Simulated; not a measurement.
# Optical spectrum of GaAs, level by level, part 2 of 2

Aim: to see which settings the spectrum of GaAs depends on, and what each costs.

DFT, PBE, plane-wave PAW, default files, scalar-relativistic, independent-particle optical response without local fields.

So far, electronic dielectric constant ε∞, mean over x, y and z (by symmetry where fewer were run): step 2 (spectrum, PBE, no local fields) 14.2; step 4 (static response with local fields, r2SCAN) 11.5.

## (6) Norm-conserving files

The geometry of step 2 again, with the potentials and the cutoff changed.

Another family of potentials for the same physics.

This step: DFT, PBE, plane waves, norm-conserving files, scalar-relativistic, independent-particle optical response without local fields.

input.yaml reads:

```yaml
crystal:
  lattice:
    - [0.0, 2.82685, 2.82685]
    - [2.82685, 0.0, 2.82685]
    - [2.82685, 2.82685, 0.0]
  atoms:
    - { symbol: As, position: [0.75, 0.75, 0.75] }
    - { symbol: Ga, position: [0.0, 0.0, 0.0] }
kpoints:
  mp_grid: { grid: [7, 7, 7] }
scf:
  occupations: { method: fixed }
hamiltonian:
  xc: pbe
  pseudopotentials: { kind: nc }
output:
  optics:
    e_range: [0, 20]
    de: 0.05
    sigma: 0.1
    nscf_kmesh: { grid: [10, 10, 10] }
    bands: { spectra_wanted_up_to: 20 }
```

The cutoff isn't typed and follows the default for these files.

Command:

```console
> dft run input.yaml --threads 4 --pin off --max-ram 8192MiB --backend cpu --events-out ev --progress --plain --runs-dir out
```

Numbers of over 12 decimals in the logs are rounded to 6 here.

The log of the run:

```text
[...]
Crystal: 2 atoms, lattice volume = 45.179 Å³
Basis set: ecut = 1142.878222 eV, 3839 PW (Γ)
Bands: 18, of which v1, the nominal top of the filled ones, is band 14 counted from 1 (13 counted from 0)
[...]
k-points: 20 of 343 (time reversal used)
[...]
SCF 1 converged in 7 iterations: F = -4967.829229 eV  dr2 = 1.83e-8
[...]
SCF converged after 7 iterations
Free energy (F): -4967.829229 eV
[...]
Fermi energy:    8.802515 eV
[...]
(head of the table of spectra)
# eps_inf(xx yy zz) = 14.205547 14.205547 14.205547
# eps_inf_bands = all
# eps_inf_summed_bands(xx yy zz) = 14.114419 14.114419 14.114419
# eps_inf_completed(xx yy zz) = 14.205547 14.205547 14.205547
# k_sum = mesh_cells
# eps2_relative_error = 0.0033
# eps_inf_relative_error = 0.0037
# f_sum_n_eff(xx yy zz) = 12.073244 12.073244 12.073244 of n_electrons = 28.000000
# f_sum_n_eff_momentum_only(xx yy zz) = 9.254004 9.254004 9.254004
# n_bands = 39
# n_bands_set_by = photon_energy
# valid_up_to_ev = 32.111173
# evaluated_top_ev = 75.450000
# band_completion = completed
# lanczos_steps = 11
# wanted_up_to_ev = 20.000000
# change_inside_cells = 0.0002 (estimated)
```

Run time: 22 s. Hardware: 4 threads of Arm Neoverse V1, shared host; peak memory 0.88 GiB.

This step gave:

```
electronic dielectric constant ε∞, mean over x, y and z (by symmetry where fewer were run)                                                          : 14.21
absorption onset, first axis (α over 10⁴ cm⁻¹, or the direct gap if that lies higher)                                                               : 0.6932 eV
main peak of Im epsilon, first axis                                                                                                                 : 4.242 eV
centre of weight of the strongest loss peak in the window                                                                                           : 15.06 eV
photocurrent from vertical transitions in a film 500 nm thick on a perfect mirror (two passes), AM1.5G, no front reflection, all carriers collected : 58.88 mA/cm²
least direct gap on the mesh                                                                                                                        : 0.5130 eV
bands summed                                                                                                                                        : 39
spectra valid up to                                                                                                                                 : 32.11 eV
program's estimate of the k-sum error in Im epsilon                                                                                                 : 0.33 %
electrons in the f-sum                                                                                                                              : 12.07
```

The Im ε has structure finer than the step of the table below, so its rows give means over 0.5 eV, whole bins alone (the curve runs from 0 to 20 eV). Peaks (eV: height): base run 2.25: 17.2, 4.25: 38.5; norm-conserving files 2.25: 17.1, 4.25: 38.3.

The runs together. Im ε against photon energy; means over each step:

```
photon energy (eV)  base run  norm-conserving files
               0.5     0.450                  0.465
               1.0      1.59                   1.58
               1.5      2.38                   2.39
               2.0      8.12                   8.14
               2.5      14.8                   14.7
               3.0      11.3                   11.2
               3.5      11.8                   11.7
               4.0      25.0                   24.9
               4.5      22.1                   22.0
               5.0      11.7                   11.6
               5.5      10.1                   9.99
               6.0      8.31                   8.28
               6.5      5.44                   5.40
               7.0      3.88                   3.85
               7.5      2.91                   2.89
               8.0      2.35                   2.33
               8.5      2.32                   2.29
               9.0      1.92                   1.90
               9.5      1.47                   1.45
              10.0      1.21                   1.19
              10.5      1.04                   1.02
              11.0     0.872                  0.852
              11.5     0.678                  0.661
              12.0     0.554                  0.539
              12.5     0.479                  0.468
              13.0     0.446                  0.436
              13.5     0.409                  0.401
              14.0     0.356                  0.349
              14.5     0.301                  0.293
              15.0     0.267                  0.257
              15.5     0.264                  0.254
              16.0     0.242                  0.233
              16.5     0.234                  0.244
              17.0     0.257                  0.290
              17.5     0.231                  0.269
              18.0     0.199                  0.227
              18.5     0.185                  0.224
              19.0     0.251                  0.331
              19.5     0.215                  0.299
```

ε∞ stays at 14.2, the least direct gap goes from 0.515 to 0.513 eV, the onset goes from 0.695 to 0.693 eV and the main peak stays at 4.24 eV, at 1.8 times the base run's time.

## (7) Cost and result

Missteps, static runs and runs along another axis are left out of this table.

Times are for 4 threads of Arm Neoverse V1, shared host. The series side by side:

```csv
no.,run,"electronic dielectric constant ε∞, mean over x, y and z (by symmetry where fewer were run)",least direct gap on the mesh (eV),centre of weight of the strongest loss peak in the window (eV),time,memory (GiB)
1,spectrum,14.19,0.5148,15.76,12 s,0.70
2,spin-orbit coupling,14.31,0.4069,15.75,75 s,1.4
3,all-electron LAPW (k not converged),18.21,0.5202,16.01,20 s,0.51
4,norm-conserving files,14.21,0.5130,15.06,22 s,0.88
```

## (8) What came out

```json
{
  "electronic dielectric constant ε∞, mean over x, y and z (by symmetry where fewer were run) (independent particles)": "14.2",
  "absorption onset, first axis (α over 10⁴ cm⁻¹, or the direct gap if that lies higher)": "0.695 eV",
  "main peak of Im epsilon, first axis": "4.24 eV",
  "centre of weight of the strongest loss peak in the window, first axis": "15.8 eV",
  "photocurrent from vertical transitions in a film 500 nm thick on a perfect mirror (two passes), AM1.5G, no front reflection, all carriers collected": "58.8 mA/cm²",
  "electronic dielectric constant ε∞, mean over x, y and z (by symmetry where fewer were run) (static response with local fields, r2SCAN)": "11.5"
}
```

ε∞ moves most in “all-electron LAPW, against the summed bands alone” (+29 %, partly through the sum over k). It changes by under 1 % in “spin-orbit coupling” and “norm-conserving files”. The absorption coefficient passes 10⁴ cm⁻¹ at 0.70 eV, in the infrared, so it absorbs across the visible. Across the runs of step 7 the electronic dielectric constant ε∞, mean over x, y and z (by symmetry where fewer were run) runs from 14.2 (spectrum) to 18.2 (all-electron LAPW (k not converged)), while the wall time spans a factor of 6.2. In the base spectrum excitons and phonon-assisted transitions are missing, and so are local fields; PBE gaps are as a rule too small, which pulls the onset down and ε∞ up. In the base run ε includes the program's bounded estimate of what the bands above those summed add.

[Logs are printed without paths, hosts, clocks, repeated set-up lines and the standing remarks that a program may print on its own settings, such as how far it seeks lower states.]

[Hosts, paths, dates, database ids (printed as entryN), source tags and the programs' standing remarks are cut or masked in the printed files.]
